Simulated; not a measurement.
## Te2Mo (model structure): converging an optical spectrum

Numerical settings are varied one series at a time, to find where the response of Te2Mo (model structure) stops changing and what that costs.

Method: DFT, PBE, plane-wave PAW, default files, scalar-relativistic, independent-particle optical response without local fields.

In doubt: the program warns that the response may not be converged on this k-mesh (in some of the runs), which bears on dielectric and field responses.

**1. Starting point**

The cell holds 3 atoms: 2 Te and 1 Mo. Cell: a = 3.594 Å, b = 3.594 Å, c = 30.959 Å, α = 90.0°, β = 90.0°, γ = 120.0°. All Se replaced by Te in a single layer of MoSe2. Vacuum lies along c. The height across the vacuum is the one that the program set for its solve, not the one typed.

**2. Relaxation**

The structure was built or cut out here, so it is relaxed before any spectrum is computed.

The input, input.yaml:

```yaml
crystal:
  lattice:
    - [3.59416559, 0.0, 0.0]
    - [-1.79708279, 3.1126387, 0.0]
    - [0.0, 0.0, 19.30763106]
  atoms:
    - { symbol: Te, position: [0.33333333, 0.66666667, 0.59269986] }
    - { symbol: Te, position: [0.33333333, 0.66666667, 0.40730014] }
    - { symbol: Mo, position: [0.0, 0.0, 0.50004769] }
  periodic: [true, true, false]
kpoints:
  mp_grid: { grid: [7, 7, 1] }
scf:
  occupations: { method: fermi_dirac, width: 0.05 }
hamiltonian:
  xc: pbe
  pseudopotentials: { kind: paw }
output:
  forces: true
  stress: true
relax:
  f_tol: 0.02
  max_steps: 50
  cell: {}
```

On the command line:

```console
$ dft run input.yaml --threads 4 --pin off --max-ram 8192MiB --backend cpu --events-out ev --progress --plain --runs-dir out
```

Numbers of over 12 decimals in the logs are rounded to 6 here.

Log:

```text
[...]
F+E_penalty+E_count = -18916.72902803 eV   max|allowed force component| = 1.252e-3 eV/Å   (the final SCF, on the basis selected at the relaxed cell)
  cell:  # Å, volume = 338.8169 Å³
    - [3.554855, -2.855178281669757e-9, 0]
    - [-1.777428, 3.078595, 0]
    - [0, 0, 30.959259]
  atoms:
    - { symbol: Te, position: [0.333333, 0.666667, 0.370231] }
    - { symbol: Te, position: [0.333333, 0.666667, 0.253436] }
    - { symbol: Mo, position: [3.7025834042549356e-17, 4.52245736084286e-17, 0.311832] }
[key lines of the parts left out:]
SCF converged after 7 iterations
Free energy (F): -18916.729028 eV
Fermi energy:    -4.319060 eV
P = ½ c Tr σ = 0.0074 N/m
```

Run time: 7.7 s. Hardware: 4 threads of Arm Neoverse V2, shared host; peak memory 0.6 GiB.

The relaxation ends with a largest force component of 0.0013 eV/Å.

**3. Ground state and bands**

First the ground state: is it a metal or has it a gap?

The input, input.yaml:

```yaml
crystal:
  lattice:
    - [3.5548554621, -2.9e-09, 0.0]
    - [-1.7774277286, 3.0785951384, 0.0]
    - [0.0, 0.0, 18.62]
  atoms:
    - { symbol: Te, position: [0.3333333333, 0.6666666667, 0.5970966826] }
    - { symbol: Te, position: [0.3333333333, 0.6666666667, 0.4029033174] }
    - { symbol: Mo, position: [0.0, 0.0, 0.4999967597] }
kpoints:
  mp_grid: { grid: [7, 7, 1] }
  band_path:
    path:
      - [0.0, 0.0, 0.0]
      - [0.5, 0.0, 0.0]
      - [0.33333333, 0.33333333, 0.0]
      - [0.0, 0.0, 0.0]
    npoints: 16
scf:
  occupations: { method: fermi_dirac, width: 0.05 }
  n_extra_bands: 7
hamiltonian:
  xc: pbe
  pseudopotentials: { kind: paw }
output:
  forces: true
  stress: true
  populations: true
  write_bands: true
```

Log:

```text
[...]
Crystal: 3 atoms, lattice volume = 203.777 Å³
Basis set: ecut = 420 eV, 3957 PW (Γ), exchange–correlation on 48×48×250 points (8 copies of the dense FFT grid, shifted against one another)
Bands: 30, of which v1, the nominal top of the filled ones, is band 23 counted from 1 (22 counted from 0)
[...]
k-points: 8 of 49 (time reversal used)
[...]
SCF 1 converged in 7 iterations: F = -18916.729018 eV  dr2 = 2.59e-8
[...]
SCF converged after 7 iterations
Free energy (F): -18916.729018 eV
[...]
Fermi energy:    2.002244 eV
[...]
```

Wall time 3.3 s (4 threads); peak memory 0.54 GiB.

There is a gap, 1.08 eV on the path, so no carriers' term is needed.

**4. Spectrum**

The spectrum is a sum over vertical transitions between filled and empty bands at the fixed density, so many empty bands are needed.

input.yaml, the sections that differ from step 3:

```yaml
kpoints:
  mp_grid: { grid: [7, 7, 1] }
scf:
  occupations: { method: fixed }
output:
  optics:
    e_range: [0, 15]
    de: 0.05
    sigma: 0.15
    nscf_kmesh: { grid: [18, 18, 1] }
    bands: { spectra_wanted_up_to: 15 }
# crystal, hamiltonian: as in step 3
```

Log:

```text
[...]
Crystal: 3 atoms, lattice volume = 203.777 Å³
Basis set: ecut = 420 eV, 3957 PW (Γ)
Bands: 28, of which v1, the nominal top of the filled ones, is band 23 counted from 1 (22 counted from 0)
[...]
k-points: 8 of 49 (time reversal used)
[...]
SCF 1 converged in 10 iterations: F = -18916.729089 eV  dr2 = 3.27e-12
[...]
SCF converged after 10 iterations
Free energy (F): -18916.729089 eV
[...]
Fermi energy:    1.307612 eV
[...]
(head of the table of spectra)
# eps_inf(xx yy zz) = 8.413148 8.413148 4.469531
# eps_inf_bands = all
# eps_inf_summed_bands(xx yy zz) = 8.369789 8.369789 4.428889
# eps_inf_completed(xx yy zz) = 8.413148 8.413148 4.469531
# k_sum = mesh_cells
# eps2_relative_error = 0.0006
# eps_inf_relative_error = 0.0037
# f_sum_n_eff(xx yy zz) = 26.796577 26.796577 27.064663 of n_electrons = 46.000000
# f_sum_n_eff_momentum_only(xx yy zz) = 18.721488 18.721488 18.866971
# n_bands = 71
# n_bands_set_by = photon_energy
# valid_up_to_ev = 21.035718
# evaluated_top_ev = 84.550000
# all_electron_strengths = true
# band_completion = completed
# lanczos_steps = 9
# wanted_up_to_ev = 15.000000
# change_inside_cells = 0.0016 (estimated)
```

Elapsed: 38 s, on 4 threads; peak memory 1.3 GiB.

The absorbance of the free sheet, E ∥ x or y has structure finer than the step of the table below, so its rows give means over 0.5 eV, whole bins alone (the curve runs from 0 to 15 eV). Peaks (eV: height): 1.75: 16.1, 2.90: 22.0, 4.90: 22.9, 8.45: 20.9.

Absorbance of the free sheet, E ∥ x or y against photon energy; means over each step:

| photon energy (eV) | absorbance of the free sheet, E ∥ x or y (%) |
| --- | --- |
| 0.5 | 2.1e-4 |
| 1.0 | 1.46 |
| 1.5 | 8.02 |
| 2.0 | 11.6 |
| 2.5 | 13.4 |
| 3.0 | 21.0 |
| 3.5 | 19.6 |
| 4.0 | 15.3 |
| 4.5 | 18.2 |
| 5.0 | 18.6 |
| 5.5 | 7.31 |
| 6.0 | 6.54 |
| 6.5 | 6.34 |
| 7.0 | 6.19 |
| 7.5 | 8.99 |
| 8.0 | 13.6 |
| 8.5 | 19.3 |
| 9.0 | 15.3 |
| 9.5 | 12.4 |
| 10.0 | 9.78 |
| 10.5 | 8.40 |
| 11.0 | 8.74 |
| 11.5 | 6.60 |
| 12.0 | 7.65 |
| 12.5 | 7.20 |
| 13.0 | 6.12 |
| 13.5 | 5.75 |
| 14.0 | 4.80 |
| 14.5 | 4.57 |

**5. K-mesh of the sum at mesh points**

A plain sum over mesh points converges slowly, because sharp features of the joint density of states are sampled at few places.

Edit input.yaml of step 4 so:

```diff
@@ -21,3 +21,4 @@
     sigma: 0.15
-    nscf_kmesh: { grid: [18, 18, 1] }
+    nscf_kmesh: { grid: [7, 7, 1] }
+    kdotp_interpolation: "off"
     bands: { spectra_wanted_up_to: 15 }
```

The other runs of the series differ from it in this setting alone.

| k-mesh of the sum at mesh points | static polarisability along x (Å) | against the last (%) | curve against the last (%) | time | memory (GiB) |
| --- | --- | --- | --- | --- | --- |
| 7×7×1 | 10.86 | -1.14 | 23.8 | 6.3 s | 0.61 |
| 9×9×1 | 11.04 | +0.50 | 20.6 | 8.3 s | 0.63 |
| 13×13×1 | 10.98 | -0.06 | 8.8 | 13 s | 0.67 |
| 18×18×1 | 10.98 | +0.00 | 4.8 | 21 s | 0.87 |
| 23×23×1 | 10.98 | +0.00 | 2.9 | 32 s | 1.1 |
| 31×31×1 | 10.98 | +0.00 | 0.0 | 53 s | 1.6 |

The curve's departure is the area between Im ε of a run and of the last, over the area under the last, as far as both reach. Times are for 4 threads of Arm Neoverse V2, shared host.

The absorbance of the free sheet has structure finer than the step of the table below, so its rows give means over 0.5 eV, whole bins alone (the curve runs from 0 to 15 eV). Peaks (eV: height): 7×7×1 2.65: 22.2, 3.55: 27.9, 4.15: 20.7, 4.85: 23.3, 8.55: 23.6, 9.00: 19.8, 10.40: 18.1; 18×18×1 1.75: 16.1, 3.15: 21.8, 3.55: 22.5, 4.90: 23.2, 8.60: 21.3, 11.05: 10.9, 12.40: 8.76; 31×31×1 1.75: 16.1, 2.85: 21.8, 4.90: 23.0, 8.45: 20.8.

The runs together. The absorbance of the free sheet by photon energy; means over each step:

| photon energy (eV) | 7×7×1 (%) | 18×18×1 (%) | 31×31×1 (%) |
| --- | --- | --- | --- |
| 0.5 | 0 | 3.4e-4 | 2.1e-4 |
| 1.0 | 0.323 | 1.49 | 1.46 |
| 1.5 | 9.19 | 7.99 | 8.02 |
| 2.0 | 12.0 | 11.5 | 11.6 |
| 2.5 | 15.0 | 13.5 | 13.4 |
| 3.0 | 17.2 | 21.3 | 21.0 |
| 3.5 | 22.7 | 19.4 | 19.6 |
| 4.0 | 15.0 | 15.1 | 15.3 |
| 4.5 | 15.8 | 18.1 | 18.2 |
| 5.0 | 19.0 | 18.7 | 18.7 |
| 5.5 | 6.98 | 7.25 | 7.30 |
| 6.0 | 8.67 | 6.37 | 6.53 |
| 6.5 | 4.97 | 6.60 | 6.31 |
| 7.0 | 5.23 | 5.94 | 6.21 |
| 7.5 | 10.6 | 9.18 | 8.99 |
| 8.0 | 12.7 | 13.7 | 13.6 |
| 8.5 | 18.7 | 19.6 | 19.3 |
| 9.0 | 16.0 | 14.9 | 15.3 |
| 9.5 | 9.82 | 12.2 | 12.5 |
| 10.0 | 7.85 | 10.2 | 9.81 |
| 10.5 | 13.1 | 7.72 | 8.14 |
| 11.0 | 7.80 | 9.64 | 8.90 |
| 11.5 | 6.74 | 5.91 | 6.65 |
| 12.0 | 7.36 | 7.55 | 7.55 |
| 12.5 | 7.68 | 7.44 | 7.24 |
| 13.0 | 6.29 | 6.11 | 6.12 |
| 13.5 | 3.93 | 5.65 | 5.72 |
| 14.0 | 4.15 | 4.88 | 4.79 |
| 14.5 | 4.20 | 4.55 | 4.59 |

From 9×9×1 on, the result stays within 1 % of the last run, at 16 % of its time. The whole curve is within 5 % from 18×18×1 on.

**6. K-mesh with k·p interpolation**

Interpolation inside the mesh's cells should converge on much coarser meshes.

Edit input.yaml of step 5 so:

```diff
@@ -21,4 +21,3 @@
     sigma: 0.15
-    nscf_kmesh: { grid: [7, 7, 1] }
-    kdotp_interpolation: "off"
+    nscf_kmesh: { grid: [9, 9, 1] }
     bands: { spectra_wanted_up_to: 15 }
```

The other runs of the series differ from it in this setting alone.

| k-mesh with k·p interpolation | static polarisability along x (Å) | against the last (%) | main peak (eV) | curve against the last (%) | time | memory (GiB) |
| --- | --- | --- | --- | --- | --- | --- |
| 9×9×1 | 10.99 | +0.02 | 4.89 | 0.1 | 19 s | 1 |
| 15×15×1 | 10.98 | +0.01 | 4.89 | 0.1 | 29 s | 1.3 |
| 18×18×1 | 10.98 | +0.01 | 4.89 | 0.1 | 38 s | 1.3 |
| 27×27×1 | 10.98 | +0.00 | 4.89 | 0.0 | 59 s | 1.8 |

Times are for 4 threads of Arm Neoverse V2, shared host.

The absorbance of the free sheet has structure finer than the step of the table below, so its rows give means over 0.5 eV, whole bins alone (the curve runs from 0 to 15 eV). Peaks (eV: height): 9×9×1 = 18×18×1 1.75: 16.1, 2.90: 22.0, 4.90: 22.9, 8.45: 20.9; 27×27×1 1.75: 16.1, 2.90: 22.0, 4.90: 22.9, 8.45: 20.9.

The runs together. Table of absorbance of the free sheet by photon energy; means over each step:

| photon energy (eV) | 9×9×1 = 18×18×1 (%) | 27×27×1 (%) |
| --- | --- | --- |
| 0.5 | 2.1e-4 | 2.1e-4 |
| 1.0 | 1.46 | 1.46 |
| 1.5 | 8.02 | 8.02 |
| 2.0 | 11.6 | 11.6 |
| 2.5 | 13.4 | 13.4 |
| 3.0 | 21.0 | 21.0 |
| 3.5 | 19.6 | 19.6 |
| 4.0 | 15.3 | 15.3 |
| 4.5 | 18.2 | 18.2 |
| 5.0 | 18.6 | 18.6 |
| 5.5 | 7.31 | 7.31 |
| 6.0 | 6.54 | 6.54 |
| 6.5 | 6.34 | 6.34 |
| 7.0 | 6.19 | 6.19 |
| 7.5 | 8.99 | 8.98 |
| 8.0 | 13.6 | 13.6 |
| 8.5 | 19.3 | 19.3 |
| 9.0 | 15.3 | 15.3 |
| 9.5 | 12.4 | 12.4 |
| 10.0 | 9.78 | 9.80 |
| 10.5 | 8.41 | 8.40 |
| 11.0 | 8.75 | 8.74 |
| 11.5 | 6.60 | 6.60 |
| 12.0 | 7.65 | 7.65 |
| 12.5 | 7.20 | 7.20 |
| 13.0 | 6.12 | 6.12 |
| 13.5 | 5.75 | 5.75 |
| 14.0 | 4.80 | 4.80 |
| 14.5 | 4.57 | 4.57 |

Even the cheapest run, 9×9×1, lies within 1 % of the last. The whole curve is within 5 % from 9×9×1 on.

**7. Number of bands**

Each empty band adds transitions at higher energy and a little to the static response.

Edit input.yaml of step 6 so:

```diff
@@ -21,3 +21,3 @@
     sigma: 0.15
-    nscf_kmesh: { grid: [9, 9, 1] }
-    bands: { spectra_wanted_up_to: 15 }
+    nscf_kmesh: { grid: [18, 18, 1] }
+    bands: { spectra_wanted_up_to: 6 }
```

The other runs of the series differ from it in this setting alone.

| number of bands | polarisability from the summed bands alone (angstrom) | against the last (%) | main peak (eV) | time | memory (GiB) |
| --- | --- | --- | --- | --- | --- |
| 37 bands | 10.77 | -1.96 | 4.89 | 25 s | 1 |
| 50 bands | 10.88 | -0.88 | 4.89 | 29 s | 1.2 |
| 71 bands | 10.92 | -0.55 | 4.89 | 38 s | 1.3 |
| 123 bands | 10.96 | -0.16 | 4.89 | 61 s | 1.4 |
| 207 bands | 10.98 | +0.00 | 4.89 | 2.1 min | 2 |

Times are for 4 threads of Arm Neoverse V2, shared host.

The absorbance of the free sheet, 37 bands = 71 bands = 207 bands has structure finer than the step of the table below, so its rows give means over 0.2 eV, whole bins alone (the curve runs from 0 to 6 eV). Peaks (eV: height): 1.75: 16.1, 2.90: 22.0, 4.90: 22.9.

The runs together. Absorbance of the free sheet, 37 bands = 71 bands = 207 bands against photon energy; means over each step:

photon energy (eV), absorbance of the free sheet, 37 bands = 71 bands = 207 bands (%) and a bar:
```
      0.6        0.0 
      0.8        0.0 
      1.0        1.1 #
      1.2        3.6 #####
      1.4        4.9 #######
      1.6       10.2 ##############
      1.8       15.0 #####################
      2.0       10.3 ##############
      2.2       10.2 ##############
      2.4       10.8 ###############
      2.6       15.2 #####################
      2.8       21.0 #############################
      3.0       21.5 ##############################
      3.2       19.7 ###########################
      3.4       19.3 ###########################
      3.6       20.4 ############################
      3.8       16.6 #######################
      4.0       15.4 #####################
      4.2       14.4 ####################
      4.4       17.6 ########################
      4.6       19.0 ##########################
      4.8       21.6 ##############################
      5.0       20.2 ############################
      5.2       12.3 #################
      5.4        7.8 ###########
      5.6        6.5 #########
      5.8        6.7 #########
```

From 50 bands on, the result stays within 1 % of the last run, at 23 % of its time. With the program's estimate for the higher bands added, the runs give 10.98 to 10.99, so the estimate removes most of this error.

**8. Basis size**

The basis has to describe filled and empty states alike.

Edit input.yaml of step 7 so:

```diff
@@ -16,2 +16,4 @@
   pseudopotentials: { kind: paw }
+basis:
+  ecutwfc: 230.0
 output:
@@ -22,2 +24,2 @@
     nscf_kmesh: { grid: [18, 18, 1] }
-    bands: { spectra_wanted_up_to: 6 }
+    bands: { spectra_wanted_up_to: 15 }
```

The other runs of the series differ from it in this setting alone.

| basis size | static polarisability along x (Å) | against the last (%) | main peak (eV) | curve against the last (%) | time | memory (GiB) |
| --- | --- | --- | --- | --- | --- | --- |
| 230 eV | 10.84 | -1.28 | 4.88 | 2.5 | 20 s | 0.93 |
| 290 eV | 10.96 | -0.20 | 4.89 | 0.5 | 25 s | 1 |
| 360 eV | 10.98 | -0.00 | 4.89 | 0.0 | 31 s | 1.1 |
| 420 eV | 10.98 | -0.00 | 4.89 | 0.1 | 38 s | 1.3 |
| 520 eV | 10.98 | -0.00 | 4.89 | 0.0 | 49 s | 1.3 |
| 670 eV | 10.98 | +0.00 | 4.89 | 0.0 | 74 s | 1.6 |

Times are for 4 threads of Arm Neoverse V2, shared host.

From 290 eV on, the result stays within 1 % of the last run, at 34 % of its time. The whole curve is within 5 % from 230 eV on.

**9. K-mesh of the static perturbation run**

This series holds local fields and the functional's kernel, unlike the sums above. Perturbation theory needs no empty bands, but the field response converges with the mesh more slowly than the energy.

The input, input.yaml:

```yaml
crystal:
  lattice:
    - [3.5548554621, -2.9e-09, 0.0]
    - [-1.7774277286, 3.0785951384, 0.0]
    - [0.0, 0.0, 18.62]
  atoms:
    - { symbol: Te, position: [0.3333333333, 0.6666666667, 0.5970966826] }
    - { symbol: Te, position: [0.3333333333, 0.6666666667, 0.4029033174] }
    - { symbol: Mo, position: [0.0, 0.0, 0.4999967597] }
  periodic: [true, true, false]
kpoints:
  mp_grid: { grid: [5, 5, 1] }
scf:
  occupations: { method: fixed }
hamiltonian:
  xc: pbe
  pseudopotentials: { kind: paw }
dielectric:
  field_mesh: kpoints
```

The other runs of the series differ from it in this setting alone.

| k-mesh of the static perturbation run | static polarisability along x (Å) | against the last (%) | time | memory (GiB) |
| --- | --- | --- | --- | --- |
| 5×5×1 | 9.596 | -7.94 | 13 s | 0.83 |
| 7×7×1 | 10.12 | -2.87 | 21 s | 1 |
| 9×9×1 | 10.34 | -0.78 | 33 s | 1.3 |
| 12×12×1 | 10.42 | +0.00 | 55 s | 1.8 |

Times are for 4 threads of Arm Neoverse V2, shared host.

From 9×9×1 on, the result stays within 1 % of the last run, at 60 % of its time.

**10. Results**

| Property | Result |
| --- | --- |
| k-mesh of the sum at mesh points | 9×9×1 (11.04 Å, 8.3 s) |
| k-mesh with k·p interpolation | 9×9×1 (10.99 Å, 19 s) |
| number of bands | 50 bands (10.88 angstrom, 29 s) |
| basis size | 290 eV (10.96 Å, 25 s) |
| k-mesh of the static perturbation run | 9×9×1 (10.34 Å, 33 s) |

In words: Settings that hold the static response within 1 %: k-mesh of the static perturbation run: 9×9×1; number of bands (summed bands alone): 50 bands; basis size: 290 eV; k-mesh of the sum at mesh points: 9×9×1; k-mesh with k·p interpolation: 9×9×1. The static response is most sensitive to the k-mesh of the static perturbation run, where the cheapest run is off by 7.9 %. For the whole curve within 5 %: k-mesh of the sum at mesh points: 18×18×1; k-mesh with k·p interpolation: 9×9×1; basis size: 230 eV. Converging each setting alone doesn't prove that they hold together. Convergence concerns the numerics only. In the base spectrum excitons and phonon-assisted transitions are missing, and so are local fields; PBE gaps are as a rule too small, which pulls the onset down and the polarisability up. In the base run ε includes the program's bounded estimate of what the bands above those summed add. Spin-orbit coupling is left out although heavy atoms are present. In the base run the cell is 18.6 Å high, and the in-plane polarisability is (ε − 1) times that height over 4π; a run in another cell uses its own height.

[Logs are printed without paths, hosts, clocks, repeated set-up lines and the standing remarks that a program may print on its own settings, such as how far it seeks lower states.]

[Hosts, paths, dates, database ids (printed as entryN), source tags and the programs' standing remarks are cut or masked in the printed files.]
